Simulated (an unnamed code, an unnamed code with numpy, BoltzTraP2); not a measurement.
## NaC: Seebeck coefficient, 600 K against p-type doping, fitted and tested on a withheld row

System: NaC, 2 Na and 2 C in the cell, space group Immm. Cell as run: a = 4.677, b = 4.677, c = 4.677 Å, angles 127.0, 109.0, 94.2°, 4 atoms. From the study “Band extrema and thermoelectric coefficients of NaC”.

Method: DFT PBE, scalar-relativistic, plane waves, PAW (unnamed code). Settings shared by all rows: cutoff 420 eV. Semilocal functionals usually give gaps that are too small, and light masses that are too light along with them.

Boltzmann transport in rigid bands with a constant relaxation time, without phonon drag. Mean of the diagonal.

Computed values, one withheld:

```tsv
p-type doping (cm⁻³)	Seebeck coefficient, 600 K (μV/K)
1.000e17	1037.5
1.000e18	839.1
3.000e18	744.4
1.000e19	640.6
3.000e19	546.0
1.000e20	442.3
3.000e20	347.7
1.000e21	?
```

Choose a law, fit it, and give the withheld Seebeck coefficient, 600 K (p-type doping = 1.000e21 cm⁻³).

**Law.** For a non-degenerate semiconductor the Seebeck coefficient moves by (k/e) ln 10 = 198 μV/K for each decade of carriers, a straight line in log10 n. Only rows with |S| over 200 μV/K (a picked bound, near the onset of degeneracy) and past any maximum of |S| are used. In symbols, S = c0 + c1 log10 n, with Seebeck coefficient, 600 K in μV/K.

**Fit.** Least squares on 7 rows: the means are 18.9187 for log10 n and 656.8 for the value; the sums about the means are Sxx = 8.63634 and Sxy = -1713.41. So c1 = Sxy/Sxx = -198.395 and c0 = 656.8 − c1 × 18.9187 = 4410.18.

```tsv
p-type doping (cm⁻³)	log10 n	computed	fit	computed − fit
1.000e17	17	1037.5	1037.47	0.03
1.000e18	18	839.1	839.07	0.03
3.000e18	18.477	744.4	744.44	-0.04
1.000e19	19	640.6	640.68	-0.08
3.000e19	19.477	546.0	546.04	-0.04
1.000e20	20	442.3	442.28	0.02
3.000e20	20.477	347.7	347.65	0.05
```

The slope is -198 μV/K a decade, 100 % of the non-degenerate 198.

**Prediction.** At p-type doping = 1.000e21 cm⁻³, log10 n = 21, so the law predicts 243.89 μV/K. The computed value is 244.0 μV/K, 0.11 above the prediction (under 0.1 % of it). The row lies beyond the fitted rows, so this is an extrapolation. The miss is 2.6 times the rms residual of the fit, 0.04.

Measured cost of this study's runs, whether or not they are used above (unnamed code, PBE, NaC, 4 atoms, cutoff 420 eV), all on 2 threads of Arm Neoverse V2, shared host:

| run | k-mesh | dense mesh | runs | wall time |
| --- | --- | --- | --- | --- |
| SCF | 6×6×6 | – | 1 | 1.1 s |
| cell relaxation | 6×6×6 | – | 1 | 6.4 s |
| cell relaxation | 8×8×8 | – | 2 | 8.7 to 10 s each |
| SCF, dense-mesh levels and bands, from a saved state | 8×8×8 | 12×12×12 | 1 | 8.3 s |
| SCF and states at listed k-points, from a saved state | 8×8×8 | – | 1 | 5.6 s |

[Launcher and loader lines and one remark on files are left out of these logs.]

[Logs are printed without paths, hosts, clocks, repeated set-up lines and the standing remarks that a program may print on its own settings, such as how far it seeks lower states.]

[Hosts, paths, dates, database ids (printed as entryN), source tags and the programs' standing remarks are cut or masked in the printed files.]
